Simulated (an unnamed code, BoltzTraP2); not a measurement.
**Band extrema and thermoelectric coefficients of HgI (Moschelite)**

Wanted: the gap, valleys, effective masses and constant-relaxation-time transport of HgI (Moschelite).

Method: DFT PBEsol+D3(BJ), scalar-relativistic, plane waves, PAW, in the unnamed code.

Report form: the programs' logs are mostly left out.

The database entry behind the starting cell is an old determination (1927), so it need not match the best structure at ambient conditions.

**1. The starting structure**

The structure is tetragonal, space group I4/mmm (No. 139). The conventional cell has a = 4.920 Å, b = 4.920 Å, c = 11.640 Å, α = 90.00°, β = 90.00°, γ = 90.00°. Nearest to Hg lie 1 Hg at 2.72 Å and 5 I at 2.75 to 3.50 Å. Nearest to I lie 5 Hg at 2.75 to 3.50 Å. Farther neighbours and most contacts between anions are not listed.

**2. A first look on a coarse mesh**

A coarse mesh with broad smearing shows cheaply whether there is a gap and how far the cell is from rest. The later settings follow from it.

The input, input.yaml:

```yaml
crystal:
  lattice:
    - [-2.46, 2.46, 5.82]
    - [2.46, -2.46, 5.82]
    - [2.46, 2.46, -5.82]
  atoms:
    - { symbol: Hg, position: [0.117, 0.117, 0.0] }
    - { symbol: Hg, position: [0.883, 0.883, 0.0] }
    - { symbol: I, position: [0.353, 0.353, 0.0] }
    - { symbol: I, position: [0.647, 0.647, 0.0] }
kpoints:
  mp_grid: { grid: [6, 6, 6] }
hamiltonian:
  xc: pbesol
  dispersion: d3bj
scf:
  occupations: { method: gaussian, width: 0.1 }
output:
  forces: true
  stress: true
  eigenvalues: true
```

On the command line:

```
$ dft run input.yaml --threads 2 --pin off --max-ram 5120MiB --backend cpu --events-out ev --progress --plain --runs-dir out
```

It took 4.3 s on 2 threads of Intel Xeon Platinum 8375C at 2.90GHz (Ice Lake), shared host; peak memory 0.54 GiB.

This step gave:

- free energy: -42202.7580 eV
- pressure: -2.284 GPa
- energy per atom: -10550.6895 eV
- volume per atom: 35.22 Å³
- VBM k: 0, -0.5, 0
- CBM k: 0.3333, 0.3333, -0.3333
- gap on the ground-state mesh: 1.221 eV
- direct gap on the ground-state mesh: 1.621 eV

Force by atom:

| atom | x (eV/Å) | y (eV/Å) | z (eV/Å) | size |
| --- | --- | --- | --- | --- |
| Hg1 | 0.000 | 0.000 | -0.684 | 0.684 |
| Hg2 | 0.000 | 0.000 | 0.684 | 0.684 |
| I3 | 0.000 | 0.000 | -0.104 | 0.104 |
| I4 | 0.000 | 0.000 | 0.104 | 0.104 |

The cell starts stretched (-2.3 GPa), and the mesh shows a gap of 1.22 eV.

**3. Rough relaxation**

The start is far from rest, so a rough relaxation on the coarse mesh comes first.

input.yaml: that of step 2 with these lines changed.

```diff
@@ -21 +21,6 @@
   eigenvalues: true
+relax:
+  adjacent_minimum: "off"
+  f_tol: 0.05
+  max_steps: 80
+  cell: { stress_tol: 0.5 }
```

The job ended after 29 s (2 threads; peak memory 0.6 GiB).

Relaxation path:

| step | energy less that of the first step (eV) | largest force component (eV/Å) | pressure (GPa) | volume (Å³) |
| --- | --- | --- | --- | --- |
| 1 | 0.0000 | 0.6840 | -2.28 | 140.88 |
| 2 | -0.0999 | 0.8019 | 0.94 | 127.86 |
| 3 | -0.1442 | 0.1461 | -0.09 | 127.72 |
| 4 | -0.1479 | 0.1060 | -0.23 | 126.30 |
| 5 | -0.1495 | 0.0258 | 0.07 | 125.57 |
| 6* | -0.1469 | 0.0259 | 0.07 | 125.57 |

Relaxation steps marked * repeat the geometry before them on a plane-wave basis chosen anew for their cell, so energy and pressure can jump there.

The run keeps the 16 symmetry operations that it works with, so distortions that break them were not tested.

| conventional cell, symmetrised | before | after | change |
| --- | --- | --- | --- |
| a (Å) | 4.920 | 4.646 | -5.6 % |
| b (Å) | 4.920 | 4.646 | -5.6 % |
| c (Å) | 11.640 | 11.636 | -0.0 % |
| volume (Å³/atom) | 35.22 | 31.39 | -10.9 % |

The atoms that moved most (Å, as changes of fractional coordinates times the final cell):

| atom | dx | dy | dz | length |
| --- | --- | --- | --- | --- |
| Hg2 | 0.000 | 0.000 | 0.056 | 0.056 |
| Hg1 | 0.000 | 0.000 | -0.056 | 0.056 |
| I3 | 0.000 | 0.000 | -0.027 | 0.027 |
| I4 | 0.000 | 0.000 | 0.027 | 0.027 |

Final coordinates:

```xyz
4
Lattice="-2.3229 2.3229 5.8181 2.3229 -2.3229 5.8181 2.3229 2.3229 -5.8181" Properties=species:S:1:pos:R:3 pbc="T T T"
Hg    0.0000    0.0000    1.3056
Hg    0.0000    0.0000   10.3306
I     0.0000    0.0000    4.0804
I     0.0000    0.0000    7.5558
```

This step gave:

```yaml
free_energy: -42202.9049 eV
pressure: 0.06905 GPa
energy_per_atom: -10550.7262 eV
volume_per_atom: 31.39 Å³
gap_on_the_ground_state_mesh: 0.8764 eV
direct_gap_on_the_ground_state_mesh: 1.625 eV
```

The relaxation ends with a largest force component of 0.026 eV/Å and a pressure of 0.07 GPa.

**4. Relaxation**

Band edges move by tens of meV for each per cent of volume, so cell and ions are relaxed before anything is read from the bands.

The input, input.yaml:

```yaml
crystal:
  lattice:
    - [-2.3228529131, 2.3228529131, 5.8180771044]
    - [2.3228529131, -2.3228529131, 5.8180771044]
    - [2.3228529131, 2.3228529131, -5.8180771044]
  atoms:
    - { symbol: Hg, position: [0.1122015905, 0.1122015905, 0.0] }
    - { symbol: Hg, position: [0.8877984095, 0.8877984095, 0.0] }
    - { symbol: I, position: [0.3506618578, 0.3506618578, 0.0] }
    - { symbol: I, position: [0.6493381422, 0.6493381422, 0.0] }
kpoints:
  mp_grid: { grid: [8, 8, 8] }
hamiltonian:
  xc: pbesol
  dispersion: d3bj
scf:
  occupations: { method: gaussian, width: 0.02 }
output:
  forces: true
  stress: true
  eigenvalues: true
  write_density: true
  write_potential: true
  elf: true
  volumetric_format: npy
relax:
  adjacent_minimum: "off"
  f_tol: 0.005
  max_steps: 80
  cell: { stress_tol: 0.05 }
```

Run time: 33 s. Hardware: 2 threads; peak memory 0.67 GiB; 64 s of CPU time.

The steps of the relaxation:

| step | energy less that of the first step (eV) | largest force component (eV/Å) | pressure (GPa) | volume (Å³) |
| --- | --- | --- | --- | --- |
| 1 | 0.0000 | 0.0278 | 0.07 | 125.57 |
| 2 | -0.0001 | 0.0306 | -0.01 | 125.77 |
| 3 | -0.0002 | 0.0040 | 0.00 | 125.79 |
| 4* | -0.0002 | 0.0041 | 0.00 | 125.79 |

Relaxation steps marked * repeat the geometry before them on a plane-wave basis chosen anew for their cell, so energy and pressure can jump there.

Forces are held to the 16 operations that the run works with; a distortion that breaks them can't arise in this run.

| conventional cell, symmetrised | before | after | change |
| --- | --- | --- | --- |
| a (Å) | 4.646 | 4.651 | +0.1 % |
| b (Å) | 4.646 | 4.651 | +0.1 % |
| c (Å) | 11.636 | 11.628 | -0.1 % |
| volume (Å³/atom) | 31.39 | 31.45 | +0.2 % |

Final coordinates:

```cif
data_structure
_symmetry_space_group_name_H-M 'P 1'
_symmetry_Int_Tables_number 1
_cell_length_a 6.6798
_cell_length_b 6.6798
_cell_length_c 6.6798
_cell_angle_alpha 139.249
_cell_angle_beta 139.249
_cell_angle_gamma 58.996
_cell_volume 125.79
loop_
_atom_site_label
_atom_site_type_symbol
_atom_site_fract_x
_atom_site_fract_y
_atom_site_fract_z
_atom_site_occupancy
Hg1 Hg 0.11230 0.11230 0.00000 1
Hg2 Hg 0.88770 0.88770 0.00000 1
I3 I 0.35111 0.35111 0.00000 1
I4 I 0.64889 0.64889 0.00000 1
```

Numbers from this step:

| Item | Value |
| --- | --- |
| free energy | -42202.9053 eV |
| pressure | 0.004338 GPa |
| energy per atom | -10550.7263 eV |
| volume per atom | 31.45 Å³ |
| VBM k | 0.125, -0.25, 0.25 |
| CBM k | 0.25, 0.25, 0.25 |
| gap on the ground-state mesh | 0.8460 eV |
| direct gap on the ground-state mesh | 1.792 eV |

Electrostatic potential energy in the ac plane of the conventional cell at fractional y = 0.000, with atoms of Hg and I within 0.2 Å of it. With pseudopotentials it is smooth inside the atoms' cores, unlike the true potential.

Ten even steps from '_' (-36 eV) to '@' (14 eV), each cell a mean:
```
++**%%@@@@@@@@@@@@@@@@@@##**
__..==%%@@@@@@@@@@@@@@##::__
____::##@@@@@@@@@@@@%%++____
____==%%@@@@@@@@@@@@@@**::__
++**%%@@@@@@@@@@@@@@@@%%##++
%%%%@@@@@@@@@@@@@@@@@@@@%%%%
++++##@@@@@@@@@@@@@@@@%%**++
@@##++##@@@@@@@@@@@@%%**++%%
@@%%++##@@@@@@@@@@@@%%++**@@
**++++%%@@@@@@@@@@@@@@##++**
**##%%@@@@@@@@@@@@@@@@@@%%##
@@@@@@@@@@@@@@@@@@@@@@@@@@@@
%%@@@@@@@@@@@@@@@@@@@@@@@@@@
++**##@@@@@@@@@@@@@@@@%%##++
%%**++##@@@@@@@@@@@@%%**++##
@@%%++##@@@@@@@@@@@@%%++**@@
##++++%%@@@@@@@@@@@@@@**++**
****%%@@@@@@@@@@@@@@@@%%##**
%%%%@@@@@@@@@@@@@@@@@@@@%%%%
::==##@@@@@@@@@@@@@@@@%%++--
____--##@@@@@@@@@@@@%%++..__
____::##@@@@@@@@@@@@%%++____
..::**%%@@@@@@@@@@@@@@##==..
##%%@@@@@@@@@@@@@@@@@@@@%%##
```
Columns run along a (4.7 Å; values clipped at the 3rd and 97th percentile), rows up along c (11.6 Å), edges of the conventional cell, whose origin can differ from the input's. Atoms in or near the plane, at fractional coordinates: Hg at (0.00, 0.11), Hg at (0.00, 0.89), I at (0.00, 0.35), I at (0.00, 0.65).

ELF in the ac plane of the conventional cell at fractional y = 0.000, with atoms of Hg and I within 0.2 Å of it. It is the smooth field of the valence electrons, not physical close to the nuclei.

Ten even steps from '_' (0.01) to '@' (0.74), each cell a mean:
```
======--::________..----====
##**++==::________..--==++**
@@##**==::________..--++**%%
##**++--::________..::==++**
====--::..__________..::--==
****++--..__________::==++**
####%%%%++..______--**%%%%##
==++%%@@%%--____..**@@%%**==
++==%%@@@@==____..##@@%%**--
++##%%@@##::____..++@@@@%%**
%%%%%%**--..______::++##%%%%
----::..____________..::----
++++==::..__________::--==++
%%%%@@%%++..______--##@@%%%%
==**%%@@%%--____..**@@@@##++
++==##@@@@==____..##@@%%**--
==**%%@@##--____..++@@%%##++
######**--..______::++######
======::..__________..--====
++==--::..__________::--==++
%%**++==::________..--++**##
@@##**==::________..--++**%%
**++==--::________..--==++++
======--::________..::--====
```
Columns run along a (4.7 Å), rows up along c (11.6 Å), edges of the conventional cell, whose origin can differ from the input's. Atoms in or near the plane, at fractional coordinates: Hg at (0.00, 0.11), Hg at (0.00, 0.89), I at (0.00, 0.35), I at (0.00, 0.65).

Valence density in the ac plane of the conventional cell at fractional y = 0.000, with atoms of Hg and I within 0.2 Å of it. It is the smooth field of the valence electrons, not physical close to the nuclei.

Ten steps, logarithmic in the rise over the least value, from '0' (0 e/Å³) to '9' (17 e/Å³), each cell a mean:
```
43210000000134
87420000001368
98631000001479
87520000001368
43210000000134
22110000000122
43210000001234
97421000002358
98531000012369
75321000001346
32110000000122
11000000000001
11100000000011
33210000001233
87421000002358
98531000012379
76321000001347
33210000001123
22100000000122
65310000001245
98521000001478
98621000001479
76410000001256
32210000000123
```
Columns run along a (4.7 Å), rows up along c (11.6 Å), edges of the conventional cell, whose origin can differ from the input's. Atoms in or near the plane, at fractional coordinates: Hg at (0.00, 0.11), Hg at (0.00, 0.89), I at (0.00, 0.35), I at (0.00, 0.65).

**5. Tight relaxation**

The runs that follow take small differences, which need a base closer to rest than an ordinary relaxation gives.

input.yaml, the sections that differ from step 4:

```yaml
crystal:
  lattice:
    - [-2.3257302178, 2.3257302178, 5.8139342208]
    - [2.3257302178, -2.3257302178, 5.8139342208]
    - [2.3257302178, 2.3257302178, -5.8139342208]
  atoms:
    - { symbol: Hg, position: [0.112298805, 0.112298805, 0.0] }
    - { symbol: Hg, position: [0.887701195, 0.887701195, 0.0] }
    - { symbol: I, position: [0.3511062739, 0.3511062739, 0.0] }
    - { symbol: I, position: [0.6488937261, 0.6488937261, 0.0] }
scf:
  occupations: { method: fixed }
relax:
  adjacent_minimum: "off"
  f_tol: 0.001
  max_steps: 60
  cell: { stress_tol: 0.01 }
# kpoints, hamiltonian, output: as in step 4
```

It took 42 s on 2 threads; peak memory 0.67 GiB; 82 s of CPU time.

Little changed from the start: no atom moved by 0.005 Å and no cell edge by 0.1 %.

This step gave:

* pressure: 1.03e-4 GPa
* volume per atom: 31.48 Å³
* gap on the ground-state mesh: 0.8582 eV
* direct gap on the ground-state mesh: 1.797 eV

Valence density in the ac plane of the conventional cell at fractional y = 0.000, with atoms of Hg and I within 0.2 Å of it. It is the smooth field of the valence electrons, not physical close to the nuclei.

Ten steps, logarithmic in the rise over the least value, from '0' (0 e/Å³) to '9' (17 e/Å³), each cell a mean:
```
43210000000134
87420000001368
98631000001479
87520000001368
43210000000134
22110000000122
43210000001234
97421000002358
98531000012369
75321000001346
32110000000122
11000000000001
11100000000011
33210000001233
87421000002358
98531000012379
76321000001347
33210000001123
22100000000122
65310000001245
98521000001478
98621000001479
76410000001256
32210000000123
```
Columns run along a (4.7 Å), rows up along c (11.6 Å), edges of the conventional cell, whose origin can differ from the input's. Atoms in or near the plane, at fractional coordinates: Hg at (0.00, 0.11), Hg at (0.00, 0.89), I at (0.00, 0.35), I at (0.00, 0.65).

Electrostatic potential energy in the ac plane of the conventional cell at fractional y = 0.000, with atoms of Hg and I within 0.2 Å of it. With pseudopotentials it is smooth inside the atoms' cores, unlike the true potential.

Ten even steps from '0' (-36 eV) to '9' (14 eV), each cell a mean:
```
56899999999976
01489999999720
00279999998500
00489999999620
56899999999875
88999999999988
55799999999865
97579999998658
98579999998569
65589999999756
67899999999987
99999999999999
89999999999999
56799999999875
86579999998657
98579999998569
75589999999656
66899999999876
88999999999988
24799999999853
00379999998510
00279999998500
12689999999741
78999999999987
```
Columns run along a (4.7 Å; values clipped at the 3rd and 97th percentile), rows up along c (11.6 Å), edges of the conventional cell, whose origin can differ from the input's. Atoms in or near the plane, at fractional coordinates: Hg at (0.00, 0.11), Hg at (0.00, 0.89), I at (0.00, 0.35), I at (0.00, 0.65).

ELF in the ac plane of the conventional cell at fractional y = 0.000, with atoms of Hg and I within 0.2 Å of it. It is the smooth field of the valence electrons, not physical close to the nuclei.

Values, 24 rows by 14 columns, each cell a mean:
```
0.34 0.33 0.31 0.28 0.17 0.06 0.02 0.01 0.03 0.11 0.23 0.30 0.32 0.34
0.54 0.47 0.40 0.31 0.21 0.08 0.03 0.02 0.04 0.14 0.27 0.36 0.44 0.51
0.71 0.55 0.47 0.34 0.21 0.08 0.03 0.03 0.05 0.14 0.28 0.41 0.50 0.63
0.55 0.48 0.40 0.29 0.16 0.06 0.03 0.03 0.04 0.10 0.23 0.34 0.45 0.52
0.33 0.31 0.26 0.19 0.10 0.04 0.02 0.02 0.03 0.06 0.15 0.23 0.28 0.32
0.47 0.45 0.40 0.29 0.13 0.04 0.02 0.01 0.02 0.08 0.21 0.36 0.43 0.46
0.55 0.59 0.62 0.60 0.39 0.13 0.03 0.02 0.06 0.25 0.52 0.62 0.61 0.56
0.30 0.41 0.60 0.70 0.64 0.28 0.05 0.03 0.13 0.48 0.70 0.65 0.52 0.32
0.40 0.33 0.60 0.71 0.70 0.32 0.06 0.03 0.15 0.54 0.74 0.67 0.48 0.26
0.45 0.55 0.66 0.72 0.59 0.23 0.05 0.03 0.10 0.41 0.70 0.70 0.62 0.49
0.60 0.61 0.61 0.52 0.29 0.09 0.02 0.02 0.04 0.17 0.41 0.58 0.62 0.61
0.28 0.26 0.20 0.13 0.05 0.02 0.01 0.01 0.01 0.03 0.09 0.16 0.23 0.28
0.42 0.40 0.33 0.22 0.10 0.03 0.01 0.01 0.02 0.06 0.17 0.29 0.37 0.41
0.61 0.63 0.67 0.64 0.41 0.13 0.03 0.02 0.06 0.25 0.55 0.67 0.65 0.62
0.34 0.47 0.64 0.73 0.65 0.27 0.05 0.03 0.12 0.48 0.73 0.69 0.56 0.38
0.40 0.31 0.59 0.71 0.69 0.33 0.06 0.03 0.15 0.54 0.74 0.66 0.46 0.25
0.37 0.48 0.61 0.68 0.58 0.24 0.04 0.02 0.10 0.41 0.67 0.66 0.56 0.41
0.58 0.58 0.59 0.50 0.29 0.09 0.02 0.01 0.04 0.17 0.40 0.56 0.59 0.58
0.37 0.35 0.31 0.22 0.10 0.03 0.02 0.01 0.02 0.06 0.16 0.26 0.34 0.36
0.40 0.36 0.30 0.22 0.12 0.05 0.03 0.02 0.03 0.07 0.17 0.26 0.33 0.39
0.62 0.52 0.44 0.31 0.18 0.07 0.03 0.03 0.04 0.12 0.25 0.38 0.48 0.58
0.68 0.54 0.46 0.34 0.22 0.08 0.03 0.03 0.05 0.14 0.28 0.40 0.50 0.61
0.46 0.42 0.36 0.30 0.20 0.07 0.02 0.02 0.04 0.13 0.26 0.33 0.39 0.44
0.32 0.32 0.31 0.27 0.16 0.05 0.01 0.01 0.03 0.10 0.22 0.30 0.31 0.32
```
Columns run along a (4.7 Å), rows up along c (11.6 Å), edges of the conventional cell, whose origin can differ from the input's. Atoms in or near the plane, at fractional coordinates: Hg at (0.00, 0.11), Hg at (0.00, 0.89), I at (0.00, 0.35), I at (0.00, 0.65).

**6. Bands over the whole zone**

Transport needs the bands over the whole zone. They are solved at fixed density on 16×16×16 points, with empty bands.

The input, input.yaml:

```yaml
crystal:
  lattice:
    - [-2.3271141066, 2.3271141066, 5.8121221004]
    - [2.3271141066, -2.3271141066, 5.8121221004]
    - [2.3271141066, 2.3271141066, -5.8121221004]
  atoms:
    - { symbol: Hg, position: [0.112310926, 0.112310926, 0.0] }
    - { symbol: Hg, position: [0.887689074, 0.887689074, 0.0] }
    - { symbol: I, position: [0.3510657742, 0.3510657742, 0.0] }
    - { symbol: I, position: [0.6489342258, 0.6489342258, 0.0] }
kpoints:
  mp_grid: { grid: [8, 8, 8] }
  band_path:
    path:
      - [[0.0, 0.0, 0.0], [0.0, 0.0, 0.5], [0.25, 0.25, 0.25], [0.0, 0.5, 0.0], [0.0, 0.0, 0.0], [0.5, 0.5, -0.5], [0.29007799, 0.70992201, -0.29007799]]
      - [[-0.29007799, 0.29007799, 0.29007799], [0.0, 0.0, 0.0]]
      - [[0.0, 0.0, 0.5], [-0.08015598, 0.08015598, 0.5]]
      - [[0.5, 0.5, -0.08015598], [0.5, 0.5, -0.5]]
    npoints: 8
hamiltonian:
  xc: pbesol
  dispersion: d3bj
scf:
  occupations: { method: gaussian, width: 0.01 }
  n_extra_bands: 10
output:
  eigenvalues: true
  boltztrap: { nscf_kmesh: [16, 16, 16] }
checkpoint:
  read: start.run
  write: ck
  compress: false
  write_wavefunctions: false
  write_every: 100000
```

Run time: 38 s. Hardware: 2 threads; peak memory 1.1 GiB; 74 s of CPU time.

The electronic bands at the labelled points (eV, zero at the Fermi level of the run; v1 is the highest filled band, c1 the lowest empty one):

| point | v4 | v3 | v2 | v1 | c1 | c2 | c3 | c4 |
| --- | --- | --- | --- | --- | --- | --- | --- | --- |
| Γ | -2.50 | -2.50 | -2.04 | -2.04 | 2.18 | 4.66 | 4.66 | 4.82 |
| halfway | -3.00 | -2.46 | -1.27 | -0.84 | 2.40 | 3.29 | 4.03 | 4.79 |
| X | -3.35 | -2.94 | -2.80 | -2.15 | 1.85 | 4.26 | 4.59 | 4.77 |
| halfway | -3.66 | -2.75 | -2.24 | -2.06 | 1.17 | 4.32 | 4.57 | 5.49 |
| P | -3.98 | -2.46 | -2.46 | -1.39 | 0.43 | 4.47 | 4.47 | 6.21 |
| halfway | -2.68 | -1.84 | -1.56 | -1.36 | 0.92 | 3.49 | 3.73 | 5.81 |
| N | -1.72 | -1.64 | -1.47 | -0.50 | 1.56 | 2.43 | 3.35 | 3.79 |
| halfway | -2.23 | -1.73 | -1.64 | -0.85 | 1.72 | 2.86 | 3.73 | 5.12 |
| Γ | -2.50 | -2.50 | -2.04 | -2.04 | 2.18 | 4.66 | 4.66 | 4.82 |
| halfway | -2.89 | -1.71 | -1.71 | -1.69 | 0.63 | 4.52 | 5.21 | 5.21 |
| M | -2.96 | -1.65 | -1.50 | -1.50 | 1.40 | 3.18 | 4.34 | 6.29 |
| halfway | -2.78 | -1.55 | -1.35 | -1.00 | 1.86 | 3.36 | 4.19 | 5.06 |
| S | -2.01 | -1.29 | -0.91 | -0.73 | 2.56 | 2.64 | 3.60 | 3.87 |
| jump to S0 | -2.01 | -1.29 | -0.91 | -0.73 | 2.56 | 2.64 | 3.60 | 3.87 |
| halfway | -2.00 | -1.68 | -1.46 | -0.69 | 2.23 | 2.40 | 3.40 | 5.18 |
| Γ | -2.50 | -2.50 | -2.04 | -2.04 | 2.18 | 4.66 | 4.66 | 4.82 |
| jump to X | -3.35 | -2.94 | -2.80 | -2.15 | 1.85 | 4.26 | 4.59 | 4.77 |
| halfway | -3.13 | -2.93 | -2.65 | -2.14 | 1.85 | 4.03 | 4.60 | 4.88 |
| R | -2.89 | -2.80 | -2.27 | -2.11 | 1.85 | 3.61 | 4.65 | 4.94 |
| jump to G | -2.89 | -2.80 | -2.27 | -2.11 | 1.85 | 3.61 | 4.65 | 4.94 |
| halfway | -2.47 | -1.72 | -1.03 | -0.98 | 2.00 | 3.02 | 3.73 | 4.73 |
| M | -2.96 | -1.65 | -1.50 | -1.50 | 1.40 | 3.18 | 4.34 | 6.29 |

On this path the gap is indirect, 0.79 eV, with the valence top between S0 and Γ and the conduction bottom between Γ and M. The least direct gap is 1.65 eV.

**7. Search between mesh points**

An extremum need not lie on a mesh point. Small steps around each candidate give slope and curvature, and a Newton step moves towards the true extremum.

input.yaml, the sections that differ from step 6:

```yaml
kpoints:
  mp_grid: { grid: [8, 8, 8] }
output:
  eigenvalues: true
  eigenstates:
    kpoints:
      - [0.3125, 0.3125, -0.3125]
      - [0.295669097, 0.329330903, -0.295669097]
      - [0.329330903, 0.295669097, -0.295669097]
      - [0.354536298, 0.354536298, -0.354536298]
      - [0.3125, 0.3125, -0.288697509]
      - [0.288697509, 0.336302491, -0.3125]
      - [0.330322906, 0.354125397, -0.330322906]
      - [0.270874603, 0.294677094, -0.270874603]
      [... 30 more points cut here ...]
# crystal, hamiltonian, scf, checkpoint: as in step 6
```

It took 11 s on 2 threads; peak memory 0.61 GiB; 22 s of CPU time.

[end of part 1 of 3]

[Launcher and loader lines and one remark on files are left out of these logs.]

[Logs are printed without paths, hosts, clocks, repeated set-up lines and the standing remarks that a program may print on its own settings, such as how far it seeks lower states.]

[Hosts, paths, dates, database ids (printed as entryN), source tags and the programs' standing remarks are cut or masked in the printed files.]
